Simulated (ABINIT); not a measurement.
An input for ABINIT 10.8.3.22 (patched build) (LiBr (Fm-3m)):

```
acell 3*1.0 Angstrom
rprim 
  0.000000000000 2.750650000000 2.750650000000
  2.750650000000 0.000000000000 2.750650000000
  2.750650000000 2.750650000000 0.000000000000
ntypat 2
znucl 3 35
natom 2
typat 1 2
xred 
  0.000000000000 0.000000000000 0.000000000000
  0.500000000000 0.500000000000 0.500000000000
pp_dirpath "pseudos"
pseudos "Li.upf, Br.upf"
ecut 33
ngkpt 4 4 4
nshiftk 1
shiftk 0 0 0
kptopt 1
chksymbreak 0
istwfk *1
occopt 1
irdwfk 1
optdriver 3
nband 85
ecuteps 5
inclvkb 2
awtr 1
symchi 1
gwcalctyp 1
nfreqre 0
nfreqim 2
gwrpacorr 1
indata_prefix "in"
outdata_prefix "out"
tmpdata_prefix "tmp"
```

```sh
abinit run.abi > log
```

Q: How long will it take on 1 MPI rank of Arm Neoverse V1, shared host, and how much memory?

It took 27 s; on shared hardware allow 14 s to 54 s. Peak host memory was 0.3 GiB.

[Paths, hosts, dates, memory and timing lines, banners, echoed tables and standing remarks are left out of the program output.]

[Logs are printed without paths, hosts, clocks, repeated set-up lines and the standing remarks that a program may print on its own settings, such as how far it seeks lower states.]

[Runs of the session that timed out or met a known fault of the program may be left out.]

[Hosts, paths, dates, database ids (printed as entryN), source tags and the programs' standing remarks are cut or masked in the printed files.]

[G0W0 gaps are taken among the corrected bands and points alone; a level outside them can change the order at an edge.]

[Where the unnamed code stands beside ABINIT at settings called matched, ABINIT's density can come from a denser mesh and the files from another edition; pairs whose starting gaps differed by over 0.03 eV were left out, so agreement reads better than it is.]
